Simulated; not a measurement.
# Starting-point dependence of the GW gap of Sr2Ta2O7 (Cmcm)

Aim: G0W0 for Sr2Ta2O7 (Cmcm) on several starting functionals, at one mesh, band count and screening cutoff.

Program: an electronic-structure code. Level of theory: G0W0 on several functionals, plane waves, PAW. Results are calculated unless marked as measured.

In doubt: masses and optical values from hybrid runs of this build are listed as unsure (steps 3, 4), which bears on the screening that GW takes from such a start.

### Step 1. Starting point

Symmetry: Cmcm, No. 63, orthorhombic system. Conventional cell: a = 3.961 Å, b = 27.373 Å, c = 5.711 Å, α = 90.00°, β = 90.00°, γ = 90.00°. Sr has 6 O at 2.49 to 2.58 Å nearest. Nearest to Sr lie 12 O at 2.62 to 2.86 Å. Nearest to Ta lie 6 O at 1.87 to 2.15 Å. Nearest to Ta lie 6 O at 1.91 to 2.07 Å. Nearest to O lie 2 Ta at 2.07 Å and 4 Sr at 2.84 Å. Nearest to O lie 2 Ta at 1.99 Å and 3 Sr at 2.73 to 2.86 Å. Farther neighbours and most contacts between anions are not listed.

The cell and positions are those that the Materials Project relaxed with its own functionals (PBE, PBE+U or r2SCAN), kept fixed. Spin-orbit coupling is left out unless a step names it. The default PAW set here is soft_2. Its files were made with PBE.

### Step 2. G0W0 on LDA

G0W0 replaces the xc potential by the self-energy, built once from these orbitals. Only a window of levels is corrected, while the sums run over the empty bands that the input names.

This step: G0W0 on LDA, plane waves, PAW.

input.yaml reads:

```yaml
crystal:
  lattice:
    - [1.98040119, -13.6865885, 0.0]
    - [1.98040119, 13.6865885, 0.0]
    - [0.0, 0.0, 5.7114251]
  atoms:
    - { symbol: Sr, position: [0.28630084, 0.71369916, 0.75] }
    - { symbol: Sr, position: [0.71369916, 0.28630084, 0.25] }
    - { symbol: Sr, position: [0.44684556, 0.55315444, 0.25] }
    - { symbol: Sr, position: [0.55315444, 0.44684556, 0.75] }
    - { symbol: Ta, position: [0.84052799, 0.15947201, 0.25] }
    - { symbol: Ta, position: [0.15947201, 0.84052799, 0.75] }
    - { symbol: Ta, position: [0.94508996, 0.05491004, 0.75] }
    - { symbol: Ta, position: [0.05491004, 0.94508996, 0.25] }
    - { symbol: O, position: [0.0, 0.0, 0.0] }
    - { symbol: O, position: [0.0, 0.0, 0.5] }
    - { symbol: O, position: [0.54672489, 0.45327511, 0.25] }
    - { symbol: O, position: [0.45327511, 0.54672489, 0.75] }
    - { symbol: O, position: [0.90089705, 0.09910295, 0.0081092] }
    - { symbol: O, position: [0.09910295, 0.90089705, 0.9918908] }
    - { symbol: O, position: [0.09910295, 0.90089705, 0.5081092] }
    - { symbol: O, position: [0.90089705, 0.09910295, 0.4918908] }
    - { symbol: O, position: [0.79384552, 0.20615448, 0.48829209] }
    - { symbol: O, position: [0.20615448, 0.79384552, 0.51170791] }
    - { symbol: O, position: [0.20615448, 0.79384552, 0.98829209] }
    - { symbol: O, position: [0.79384552, 0.20615448, 0.01170791] }
    - { symbol: O, position: [0.35098329, 0.64901671, 0.25] }
    - { symbol: O, position: [0.64901671, 0.35098329, 0.75] }
kpoints:
  mp_grid: { grid: [4, 4, 2] }
hamiltonian:
  xc: lda
scf:
  occupations: { method: fixed }
gw:
  n_empty_bands: 429
  ecut_chi: 72
  qp_bands: [v4, c4]
  qp_kpoints: band_edges
  screening: { model: contour_deformation }
```

Run with:

```console
$ dft run input.yaml --threads 24 --pin off --max-ram 82944MiB --backend cuda --events-out ev --progress --plain --runs-dir out --devices 1 --max-vram 78GiB
```

Numbers of over 12 decimals in the logs are rounded to 6 here.

Log:

```text
GPUs: using 1 of 1 available (devices: 1).
Engine: dft, aarch64-unknown-linux-gnu
Pseudopotentials: kind: paw
Pseudopotential: Sr, paw, valence charge 10, recommended cutoff 420 eV (normal), Sr.paw
Pseudopotential: Ta, paw, valence charge 13, recommended cutoff 420 eV (normal), Ta.paw
Pseudopotential: O, paw, valence charge 6, recommended cutoff 420 eV (normal), O.paw
Functional definition: SPW92
  exchange = slater_x
  correlation = pw_c
[...]
Crystal: 22 atoms, lattice volume = 309.616 Å³
Basis set: ecut = 420 eV, 6073 PW (Γ)
Bands: 110, of which v1, the nominal top of the filled ones, is band 88 counted from 1 (87 counted from 0)
Symmetry: 8 space group operations
Space group: Cmcm (ITA 63), of the structure as read, at distance tolerance 6.8e-5 Å
k-points: 14 of 32
Non-local potential: Sr, projectors of the file, l = 0: 3, l = 1: 2, l = 2: 2
Non-local potential: Ta, projectors of the file, l = 0: 3, l = 1: 2, l = 2: 2, l = 3: 1
Non-local potential: O, projectors of the file, l = 0: 2, l = 1: 2, l = 2: 1
PAW form: soft (Blöchl's): semilocal exchange-correlation on the pseudo side does not see the compensation charge
PAW frozen core: Sr, regenerated for the run's functional, and the local potential with it (the file was generated under x = pbe(κ = 0.804, μ = 0.219515), c = pbe(β = 0.066725))
PAW frozen core: Ta, regenerated for the run's functional, and the local potential with it (the file was generated under x = pbe(κ = 0.804, μ = 0.219515), c = pbe(β = 0.066725))
PAW frozen core: O, regenerated for the run's functional, and the local potential with it (the file was generated under x = pbe(κ = 0.804, μ = 0.219515), c = pbe(β = 0.066725))
PAW one-centre angular grid: Sr, 110 points (default); XC on 64 Gauss nodes
PAW one-centre angular grid: Ta, 590 points (default); XC on 64 Gauss nodes
PAW one-centre angular grid: O, 110 points (default); XC on 64 Gauss nodes
Initial density: superposition of atomic densities (neutral atoms: chi_scale 0, normalization atom), corrected by the library's trained network
Initial wavefunctions: pseudopotential atomic-orbital guess
[...]
Functional: x = slater, c = lda
SCF iter   1: F=—  HF=-60315.439133 eV  |F-HF|=—  |Δ(HF+E_count)|=         —  Δρ=1.89e-2  dr2=1.15e0  ethr=1.77e-3  ⟨swp⟩=5.1  Hψ=6165  notcnv=0  defer=275
preconditioner: auto → Resta (q_TF=auto, 2.483 Å⁻¹)  ε∞=4.6  [insulator: Δε(μ)=2.575 eV  Ē_g=13.037 eV  n_scr=78 (ndim 8)  ℏωp=24.6 eV  f_vac=0.075  ε∞_Penn≈4.6]
SCF iter   2: F=—  HF=-60315.211738 eV  |F-HF|=—  |Δ(HF+E_count)|=   2.27e-1  Δρ=7.06e-3  dr2=8.98e-2  ethr=6.54e-4  ⟨swp⟩=2.4  Hψ=2483  notcnv=0  defer=273
SCF iter   3: F=—  HF=-60315.190000 eV  |F-HF|=—  |Δ(HF+E_count)|=   2.17e-2  Δρ=2.26e-3  dr2=1.02e-2  ethr=5.10e-5  ⟨swp⟩=2.2  Hψ=2260  notcnv=0  defer=279
SCF iter   4: F=—  HF=-60315.187737 eV  |F-HF|=—  |Δ(HF+E_count)|=   2.26e-3  Δρ=1.03e-3  dr2=2.83e-3  ethr=5.81e-6  ⟨swp⟩=2.9  Hψ=1946  notcnv=0  defer=280
SCF iter   5: F=—  HF=-60315.187160 eV  |F-HF|=—  |Δ(HF+E_count)|=   5.76e-4  Δρ=1.87e-4  dr2=1.22e-4  ethr=1.61e-6  ⟨swp⟩=2.0  Hψ=2202  notcnv=0  defer=280
SCF iter   6: F=—  HF=-60315.187177 eV  |F-HF|=—  |Δ(HF+E_count)|=   1.64e-5  Δρ=8.73e-5  dr2=3.12e-5  ethr=6.93e-8  ⟨swp⟩=2.0  Hψ=1989  notcnv=0  defer=247
SCF iter   7: F=—  HF=-60315.187178 eV  |F-HF|=—  |Δ(HF+E_count)|=   1.60e-6  Δρ=5.02e-5  dr2=8.47e-6  ethr=1.77e-8  ⟨swp⟩=2.0  Hψ=2404  notcnv=0  defer=232
SCF iter   8: F=—  HF=-60315.187177 eV  |F-HF|=—  |Δ(HF+E_count)|=   8.80e-7  Δρ=1.98e-5  dr2=1.62e-6  ethr=4.81e-9  ⟨swp⟩=2.0  Hψ=2206  notcnv=0  defer=232
SCF iter   9: F=-60315.187178 eV  HF=-60315.187178 eV  |F-HF|=2.01e-8  |Δ(HF+E_count)|=   1.96e-7  Δρ=4.56e-6  dr2=9.57e-8  ethr=5.68e-11  ⟨swp⟩=15.9  Hψ=9473  notcnv=0
SCF 1 converged in 9 iterations: F = -60315.187178 eV  dr2 = 9.57e-8
  greatest PAW one-centre occupation: 1.000 electrons in one spin orbital (limit 2), on the Ta atom at site 5 (counted from 0), in its partial waves of l = 0
[...]
NSCF: frozen V_eff on 14 k-points
[...]
SCF converged after 9 iterations
[...]
6    92     13.0306   -14.0123    -4.6761   -20.3447  0.7820    14.7349    14.6869  root
     7    85      7.6414   -25.6699     4.7028   -20.7430  0.7494     7.4165     7.4172  root
     7    86      7.6414   -25.6699     4.7028   -20.7430  0.7494     7.4165     7.4172  root
     7    87      7.7911   -25.7787     4.7402   -20.8591  0.7499     7.6111     7.6116  root
     7    88      7.7911   -25.7787     4.7402   -20.8591  0.7499     7.6111     7.6116  root
     7    89     12.9254   -14.7534    -4.4872   -20.8955  0.7817    14.6245    14.5803  root
     7    90     12.9254   -14.7534    -4.4872   -20.8955  0.7817    14.6245    14.5803  root
     7    91     13.0911   -14.6939    -4.5757   -20.9548  0.7798    14.8258    14.7763  root
     7    92     13.0911   -14.6939    -4.5757   -20.9548  0.7798    14.8258    14.7763  root
     8    85      7.3902   -26.0307     4.6830   -21.1140  0.7545     7.1557     7.1565  root
     8    86      7.4784   -25.4106     4.7233   -20.4072  0.7470     7.1971     7.1983  root
     8    87      7.6567   -25.6638     4.7289   -20.6419  0.7494     7.3624     7.3637  root
     8    88      7.9298   -25.8723     4.8162   -20.8515  0.7495     7.7245     7.7251  root
     8    89     11.4437   -13.3073    -4.1541   -18.9830  0.8015    12.9931    12.9653  root
     8    90     11.7869   -13.8718    -4.3199   -19.7402  0.7954    13.3669    13.3354  root
     8    91     12.1036   -14.3581    -4.1876   -20.1259  0.7895    13.7192    13.6837  root
     8    92     12.1802   -13.3571    -4.5123   -19.4549  0.7969    13.8009    13.7658  root
     9    85      7.2730   -25.3421     4.7293   -20.3335  0.7480     6.9924     6.9936  root
     9    86      7.2730   -25.3421     4.7293   -20.3335  0.7480     6.9924     6.9936  root
     9    87      7.4795   -25.4809     4.7250   -20.5109  0.7482     7.2336     7.2345  root
     9    88      7.4795   -25.4809     4.7250   -20.5109  0.7482     7.2336     7.2345  root
     9    89     11.9798   -14.1658    -4.3259   -20.0683  0.7932    13.5903    13.5564  root
     9    90     11.9798   -14.1658    -4.3259   -20.0683  0.7932    13.5903    13.5564  root
     9    91     12.3163   -13.9110    -4.4986   -20.0075  0.7906    13.9520    13.9141  root
[...]
13    85      7.0949   -25.7709     4.7242   -20.7767  0.7525     6.8237     6.8248  root
    13    86      7.0949   -25.7709     4.7242   -20.7767  0.7525     6.8237     6.8248  root
    13    87      7.3215   -25.2916     4.7561   -20.2756  0.7480     7.0605     7.0616  root
    13    88      7.3215   -25.2916     4.7561   -20.2756  0.7480     7.0605     7.0616  root
    13    89     11.2291   -14.0001    -4.0226   -19.5361  0.7997    12.7693    12.7425  root
    13    90     11.2291   -14.0001    -4.0226   -19.5361  0.7997    12.7693    12.7425  root
    13    91     11.7532   -13.9070    -4.2045   -19.6788  0.7960    13.3523    13.3206  root
    13    92     11.7532   -13.9070    -4.2045   -19.6788  0.7960    13.3523    13.3206  root
```

Elapsed: 29 s, on 1 × NVIDIA GB200 (shared by 2 runs) with 24 threads of Arm Neoverse V2, shared host; peak memory 2.8 GiB.

The column dr2 measures how far the density is from self-consistency, as an energy; F and HF (Harris–Foulkes) agree once it is small.

This step gave:

```yaml
bands_summed: 517
rpa_eps_infinity_on_this_mesh_eigenvalues: 4.158, 4.501, 4.749
plane_waves_in_the_screening_matrix: 427
q_points_in_the_mesh: 32
g0w0_gap_on_the_mesh: 4.592 eV
k_of_the_valence_top: 0, 0, 0
k_of_the_conduction_bottom: 0, 0, 0
starting_gap_on_the_mesh: 2.893 eV
z_at_the_valence_top: 0.7503
z_at_the_conduction_bottom: 0.8058
least_direct_g0w0_gap_on_the_computed_points: 4.592 eV
```

The gap on the mesh goes from 2.89 eV to 4.59 eV, a correction of +1.70 eV. Between the two edge states, bare exchange in place of the xc potential would open the gap by 10.47 eV, and correlation takes back 8.78 eV.

### Step 3. G0W0 on HSE06

One-shot GW remembers its start. Another functional's orbitals and levels show by how much.

This step: G0W0 on HSE06, plane waves, PAW.

input.yaml: that of step 2 with these lines changed.

```diff
@@ -31,3 +31,3 @@
 hamiltonian:
-  xc: lda
+  xc: hse06
 scf:
```

Log:

```text
GPUs: using 1 of 1 available (devices: 1).
[...]
davidson cushion auto → on  (no smearing: the cushion is to keep the highest requested band from converging to the state above it; pin scf.eigensolver.cushion to override)
[...]
Crystal: 22 atoms, lattice volume = 309.616 Å³
Basis set: ecut = 420 eV, 6073 PW (Γ)
Bands: 110, of which v1, the nominal top of the filled ones, is band 88 counted from 1 (87 counted from 0)
[... 1 set-up line as in the run before ...]
[...]
k-points: 14 of 32
[...]
SCF iter   1: F=—  HF=-61882.532173 eV  |F-HF|=—  |Δ(HF+E_count)|=         —  Δρ=3.24e-3  dr2=4.50e-2  ethr=1.77e-3  ⟨swp⟩=9.6  Hψ=7660  notcnv=0
[...]
SCF iter   2: F=—  HF=-61882.529934 eV  |F-HF|=—  |Δ(HF+E_count)|=   2.24e-3  Δρ=2.57e-3  dr2=2.53e-2  ethr=2.56e-5  ⟨swp⟩=6.2  Hψ=5065  notcnv=0  defer=1
[...]
SCF iter   5: F=-61882.525234 eV  HF=-61882.525169 eV  |F-HF|=6.52e-5  |Δ(HF+E_count)|=   7.06e-5  Δρ=1.64e-4  dr2=3.05e-5  ethr=6.48e-7  ⟨swp⟩=3.3  Hψ=3748  notcnv=0
SCF 1 stopped early in 5 iterations: F = -61882.525234 eV  dr2 = 3.05e-5
[...]
Exchange kernel: α = 0.2500, screened, ω = 0.2079 Å⁻¹, Wigner–Seitz truncation, v(0) = 1012.9628 eV·Å³, q-mesh 4×4×2, nearest image of the exchange supercell L = 11.42 Å, pair-density grid 48×72×40, without the augmentation charges, whose exchange is taken in its separable form by FFT convolution over the k-point mesh (the finest that the files' search goes to), smooth part of the exact exchange by density-matrix convolution in up to 8.53 GiB of GPU memory as planned if the GPU has room (build and FFT work areas not counted)
Frozen-core exchange: fock
[...]
hybrid outer 1: dexx = +8.123e-2 eV, tail = 1.17e-4 eV
[...]
SCF 3 converged in 5 iterations: F = -61892.851134 eV  dr2 = 1.34e-8
hybrid outer 2: dexx = +2.635e-6 eV, tail = 6.12e-8 eV, Δε = 3.63e-3 eV (about 8.82e-5 eV left of the loop's levels)
[...]
5    92     14.0990   -14.4974    -4.2677   -19.8667  0.8117    15.2134    15.2006  root
     6    85      7.0747   -26.0355     4.4064   -21.9746  0.7887     7.4191     7.4203  root
     6    86      7.1125   -25.8701     4.3244   -21.8308  0.7887     7.3968     7.3976  root
     6    87      7.1830   -26.0261     4.3653   -21.9890  0.7889     7.5101     7.5111  root
     6    88      7.2131   -26.0290     4.4310   -21.9253  0.7884     7.5393     7.5404  root
     6    89     12.4224   -13.1270    -3.9289   -18.0428  0.8320    13.4168    13.4093  root
     6    90     13.4204   -13.1508    -4.0721   -18.2554  0.8274    14.4620    14.4528  root
     6    91     13.9054   -14.4624    -4.2499   -19.7982  0.8123    15.0035    14.9913  root
[...]
13    89     12.0568   -13.4063    -3.8416   -18.2272  0.8320    13.0433    13.0362  root
    13    90     12.0568   -13.4063    -3.8416   -18.2272  0.8320    13.0433    13.0362  root
    13    91     12.6951   -13.4152    -3.9522   -18.3824  0.8291    13.7184    13.7101  root
    13    92     12.6951   -13.4152    -3.9522   -18.3824  0.8291    13.7184    13.7101  root
```

Run time: 82 s. Hardware: 1 × NVIDIA GB200 (shared by 2 runs) with 24 threads; peak memory 4.4 GiB.

This step gave:

- bands summed: 517
- RPA ε∞ on this mesh (eigenvalues): 3.313, 3.503, 3.623
- plane waves in the screening matrix: 427
- q-points in the mesh: 32
- G0W0 gap on the mesh: 5.078 eV
- k of the valence top: 0, 0, 0
- k of the conduction bottom: 0, 0, 0
- starting gap on the mesh: 4.426 eV
- Z at the valence top: 0.7894
- Z at the conduction bottom: 0.8364
- least direct G0W0 gap on the computed points: 5.078 eV

Against the run with 4×4×2 mesh, 429 empty bands, screening to 72 eV on LDA, the gap moves by +0.49 eV, while the start moved by +1.53 eV.

### Step 4. G0W0 on PBE0

This step: G0W0 on PBE0, plane waves, PAW.

input.yaml: that of step 3 with these lines changed.

```diff
@@ -31,3 +31,3 @@
 hamiltonian:
-  xc: hse06
+  xc: pbe0
 scf:
```

Log:

```text
GPUs: using 1 of 1 available (devices: 1).
[...]
Crystal: 22 atoms, lattice volume = 309.616 Å³
Basis set: ecut = 420 eV, 6073 PW (Γ)
Bands: 110, of which v1, the nominal top of the filled ones, is band 88 counted from 1 (87 counted from 0)
[... 1 set-up line as in the run before ...]
[...]
k-points: 14 of 32
[...]
6    89     12.7926   -13.0976    -3.8156   -17.6282  0.8417    13.5108    13.5075  root
     6    90     13.8014   -13.1177    -3.9446   -17.8245  0.8377    14.5678    14.5636  root
     6    91     14.2943   -14.4371    -4.1075   -19.3658  0.8239    15.1213    15.1155  root
[...]
13    89     12.4222   -13.3670    -3.7368   -17.8119  0.8418    13.1334    13.1303  root
    13    90     12.4222   -13.3670    -3.7368   -17.8119  0.8418    13.1334    13.1303  root
    13    91     13.0701   -13.3838    -3.8357   -17.9637  0.8391    13.8180    13.8143  root
    13    92     13.0701   -13.3838    -3.8357   -17.9637  0.8391    13.8180    13.8143  root
```

The job ended after 78 s (1 × NVIDIA GB200 (shared by 2 runs) with 24 threads; peak memory 4.4 GiB; 4.9 min of CPU time).

Numbers from this step:

```
bands summed                                 : 517
RPA ε∞ on this mesh (eigenvalues)            : 3.160, 3.321, 3.420
plane waves in the screening matrix          : 427
G0W0 gap on the mesh                         : 5.296 eV
k of the valence top                         : 0, 0, 0
k of the conduction bottom                   : 0, 0, 0
starting gap on the mesh                     : 5.186 eV
least direct G0W0 gap on the computed points : 5.296 eV
```

Against the run with 4×4×2 mesh, 429 empty bands, screening to 72 eV on HSE06, the gap moves by +0.22 eV, while the start moved by +0.76 eV.

### Step 5. The starts together

All on the 4×4×2 mesh with 429 empty bands and screening to 72 eV. Times are wall times on 1 × NVIDIA GB200 (shared by 2 runs) with 24 threads of Arm Neoverse V2, shared host, good to a factor of about two.

```
start  starting gap (eV)  shift (eV)  G0W0 gap (eV)  RPA ε∞ (harmonic mean)  Z (valence, conduction)  time
  LDA               2.89       +1.70           4.59                    4.46               0.75, 0.81  29 s
HSE06               4.43       +0.65           5.08                    3.48               0.79, 0.84  82 s
 PBE0               5.19       +0.11           5.30                    3.30               0.80, 0.85  78 s
```

The parts of the quasiparticle energy at the two band edges (eV; QP = start + Σx + Σc − Vxc):

```
  run               edge  start      Σx     Σc     Vxc     Z     QP
  LDA        valence top   7.97  -25.91   4.77  -20.92  0.75   7.76
  LDA  conduction bottom  10.87  -13.31  -4.00  -18.80  0.81  12.35
HSE06        valence top   7.28  -26.04   4.37  -21.96  0.79   7.58
HSE06  conduction bottom  11.71  -12.89  -3.79  -17.62  0.84  12.66
 PBE0        valence top   6.88  -26.04   4.24  -22.37  0.80   7.45
 PBE0  conduction bottom  12.07  -12.85  -3.68  -17.21  0.85  12.75
```

For a hybrid start, Vxc holds its share of exact exchange.

### Step 6. Summary of results

| Item | Value |
| --- | --- |
| G0W0@LDA | 4.59 eV (start 2.89 eV) |
| G0W0@HSE06 | 5.08 eV (start 4.43 eV) |
| G0W0@PBE0 | 5.30 eV (start 5.19 eV) |
| known limits | not at the basis limit; no spin-orbit coupling; coarse k mesh |

What this shows: The starting gaps span 2.29 eV and the G0W0 gaps 0.70 eV. Between LDA and PBE0, 0.70 eV of the 2.29 eV survives, 31 %. PBE0 screens less than LDA (ε∞ 3.30 against 4.46). Of the 0.70 eV by which its G0W0 gap is higher, the correlation part gives +0.86 eV, and exchange with the one-particle terms, which follow the orbitals, −0.15 eV. The smallest correction, +0.11 eV, is on PBE0, the start nearest to reproducing itself. Bands and cutoff are finite, so the gap is not at the basis limit. The miss can reach some tenths of an eV and take either sign; the mesh is an error of its own. The 4×4×2 mesh is coarse for this cell (its supercell is 11 Å along the shortest edge). The RPA ε∞ on it, from the LDA start, is 4.16, 4.50 and 4.75; such meshes misread the long-range screening, most where the gap is narrow. The program warns that the mesh is coarse for exact exchange, which bears on the hybrid start's gap. The many-body steps are scalar-relativistic: spin-orbit coupling is not in them.

[Paths, hosts, dates, memory and timing lines, banners, echoed tables and standing remarks are left out of the program output.]

[Logs are printed without paths, hosts, clocks, repeated set-up lines and the standing remarks that a program may print on its own settings, such as how far it seeks lower states.]

[Runs of the session that timed out or met a known fault of the program may be left out.]

[Cells called generated may have been cut or substituted from an entry of the Crystallography Open Database or the Materials Project.]

[Hosts, paths, dates, database ids (printed as entryN), source tags and the programs' standing remarks are cut or masked in the printed files.]
